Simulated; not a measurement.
# The gap of Cs2PbI2Cl2 (I4/mmm): a ladder of methods and an error budget, part 2 of 2

The study climbs from cheap functionals to G0W0 on Cs2PbI2Cl2 (I4/mmm) and then asks what each convergence step is worth.

Density functionals, hybrids, G0W0, plane waves, PAW. Known limits of the many-body steps: not at the basis limit; no spin-orbit coupling.

So far. Step 8 (G0W0, 4×4×4 mesh, 507 empty bands, screening to 78 eV …): Against the run with 4×4×4 mesh, 179 empty bands, screening to 39 eV, PAW set soft_1 files, the gap moves by +0.13 eV.

In doubt: masses and optical values from hybrid runs of this build are listed as unsure (step 10), which bears on the screening that GW takes from such a start.

## (9) G0W0, 4×4×4 mesh, 1090 empty bands, screening to 130 eV, PAW set soft_1 files

input.yaml reads:

```yaml
crystal:
  lattice:
    - [-2.8838975, 2.8838975, 9.7428095]
    - [2.8838975, -2.8838975, 9.7428095]
    - [2.8838975, 2.8838975, -9.7428095]
  atoms:
    - { symbol: Cs, position: [0.368645, 0.368645, 0.0] }
    - { symbol: Cs, position: [0.631355, 0.631355, 0.0] }
    - { symbol: Pb, position: [0.0, 0.0, 0.0] }
    - { symbol: I, position: [0.166328, 0.166328, 0.0] }
    - { symbol: I, position: [0.833672, 0.833672, 0.0] }
    - { symbol: Cl, position: [0.5, 0.0, 0.5] }
    - { symbol: Cl, position: [0.0, 0.5, 0.5] }
kpoints:
  mp_grid: { grid: [4, 4, 4] }
hamiltonian:
  xc: pbe
  pseudopotentials: { kind: paw, paw: { folder: soft_1 } }
scf:
  occupations: { method: fixed }
gw:
  n_empty_bands: 1090
  ecut_chi: 130.0
  qp_bands: [v2, c2]
  qp_kpoints: band_edges
  screening: { model: contour_deformation }
```

On the command line:

```console
dft run input.yaml --threads 2 --pin off --max-ram 92160MiB --backend cuda --events-out ev --progress --plain --runs-dir out --devices 1 --max-vram 13GiB
```

The job ended after 2.6 min (1 × NVIDIA H100 80GB HBM3 (shared by 6 runs) with 2 threads of AMD EPYC 7R13 (Zen 3), shared host; peak memory 5.4 GiB).

This step gave:

```
bands summed                                 : 1130
RPA ε∞ on this mesh (eigenvalues)            : 3.354, 3.354, 3.358
plane waves in the screening matrix          : 1087
q-points in the mesh                         : 64
G0W0 gap on the mesh                         : 4.046 eV
k of the valence top                         : 0, 0, -0.5
k of the conduction bottom                   : 0, 0, -0.5
starting gap on the mesh                     : 2.516 eV
Z at the valence top                         : 0.7791
Z at the conduction bottom                   : 0.8075
least direct G0W0 gap on the computed points : 4.046 eV
```

Against the run with 4×4×4 mesh, 507 empty bands, screening to 78 eV, PAW set soft_1 files, the gap moves by +0.11 eV.

Limits: finite bands, cutoff and mesh; no spin-orbit coupling. v1 is the top filled band, c1 the lowest empty one. The levels before and after the correction (eV, zero at the valence-band top of each column):

```
           conduction bottom  valence top
Kohn-Sham               2.52         0.00
     G0W0               4.05         0.00
```

```
                   level  occupation  energy (eV)
Kohn-Sham  (0 0 -0.5) v2           2       -0.506
Kohn-Sham  (0 0 -0.5) v1           2        0.000
Kohn-Sham  (0 0 -0.5) c1           0        2.516
Kohn-Sham  (0 0 -0.5) c2           0        2.616
     G0W0  (0 0 -0.5) v2           2       -0.838
     G0W0  (0 0 -0.5) v1           2        0.000
     G0W0  (0 0 -0.5) c1           0        4.046
     G0W0  (0 0 -0.5) c2           0        4.159
```

How the two edges are built up, in eV (the quasiparticle level is the starting level plus Σx plus Σc less Vxc):

```
       run               edge  start      Σx     Σc     Vxc     Z    QP
 219 bands        valence top   2.85  -18.25   1.72  -16.15  0.79  2.47
 219 bands  conduction bottom   5.37   -7.63  -2.84  -11.38  0.81  6.28
 547 bands        valence top   2.85  -18.25   1.31  -16.15  0.78  2.07
 547 bands  conduction bottom   5.37   -7.63  -3.12  -11.38  0.81  6.00
1130 bands        valence top   2.85  -18.25   1.04  -16.15  0.78  1.80
1130 bands  conduction bottom   5.37   -7.63  -3.27  -11.38  0.81  5.85
```

## (10) G0W0@HSE06, 4×4×4 mesh, 1090 empty bands, screening to 130 eV, PAW set soft_1 files

The same correction from a different start measures what one shot leaves open.

This step: G0W0 on HSE06, plane waves, PAW; PAW set soft_1.

input.yaml: that of step 9 with these lines changed.

```diff
@@ -16,3 +16,3 @@
 hamiltonian:
-  xc: pbe
+  xc: hse06
   pseudopotentials: { kind: paw, paw: { folder: soft_1 } }
```

Wall time 9.1 min (1 × NVIDIA H100 80GB HBM3 (shared by 6 runs) with 2 threads); peak memory 6.9 GiB; 13 min of CPU time.

This step gave:

- bands summed: 1130
- RPA ε∞ on this mesh (eigenvalues): 2.838, 2.838, 2.943
- plane waves in the screening matrix: 1087
- G0W0 gap on the mesh: 4.436 eV
- k of the valence top: 0, 0, -0.5
- k of the conduction bottom: 0, 0, -0.5
- starting gap on the mesh: 3.255 eV
- least direct G0W0 gap on the computed points: 4.436 eV

Against the run with 4×4×4 mesh, 1090 empty bands, screening to 130 eV, PAW set soft_1 files on PBE, the gap moves by +0.39 eV, while the start moved by +0.74 eV.

## (11) The ladder

Times are wall times on 1 × NVIDIA H100 80GB HBM3 (shared by 6 runs) with 2 threads of AMD EPYC 7R13 (Zen 3), shared host, good to a factor of about two. G0W0 rows are gaps on the mesh, lowered by the amount that the mesh misses the start's edges, a rough step that assumes the same correction there.

```
                        level  gap (eV)  least direct gap (eV)     time
                          PBE      2.52                   2.52     13 s
                      PBE+SOC      1.66                   1.66     18 s
                       r2SCAN      2.90                   2.90     18 s
                        HSE06      3.25                   3.25  1.7 min
   G0W0@PBE (179 empty bands)      3.81                      -     43 s
   G0W0@PBE (507 empty bands)      3.93                      -     77 s
  G0W0@PBE (1090 empty bands)      4.05                      -  2.6 min
G0W0@HSE06 (1090 empty bands)      4.44                      -  9.1 min
```

## (12) Adding up the best estimate

```
                                                                   term      eV  running total (eV)
                                             G0W0 on the mesh, top rung   4.046               4.046
to the limit, by a line in one over the bands through the two top rungs  +0.106               4.152
                                            spin-orbit change, from PBE  −0.862               3.290
```

Changes that are not added in, each against a run with equal bands and cutoff:

```
     change     eV
start HSE06  +0.39
```

## (13) Outcome

```json
{
 "PBE gap": "2.52 eV, direct",
 "HSE06": "3.25 eV",
 "G0W0, top rung on the mesh": "4.05 eV",
 "best estimate, G0W0@PBE with spin-orbit change": "3.29 eV",
 "GW settings of the top rung": "4×4×4 mesh, 1090 empty bands, screening to 130 eV, PAW set soft_1 files",
 "known limits": "one-shot GW, static lattice; one k mesh, untested"
}
```

What this shows: The best estimate for G0W0@PBE is 3.29 eV, direct on the mesh, against 1.66 eV at the start (both with spin-orbit coupling). The pair of rungs below gives a limit −0.14 eV away. Of the changes left open the largest, +0.39 eV, comes from starting at HSE06. Among the functionals HSE06 comes nearest: −0.90 eV from the estimate without its spin-orbit term (4.15 eV). The RPA ε∞ on the GW mesh averages 3.4 against 3.5 from perturbation theory, which takes a denser mesh of its own and holds the xc response as well. A spin-orbit term this large, taken from DFT and added afterwards, is rough: it also changes the screening and the orbitals that GW builds on. All runs took 20 min, 68 % of it in G0W0.

[Paths, hosts, dates, memory and timing lines, banners, echoed tables and standing remarks are left out of the program output.]

[Logs are printed without paths, hosts, clocks, repeated set-up lines and the standing remarks that a program may print on its own settings, such as how far it seeks lower states.]

[Runs of the session that timed out or met a known fault of the program may be left out.]

[Cells called generated may have been cut or substituted from an entry of the Crystallography Open Database or the Materials Project.]

[Hosts, paths, dates, database ids (printed as entryN), source tags and the programs' standing remarks are cut or masked in the printed files.]
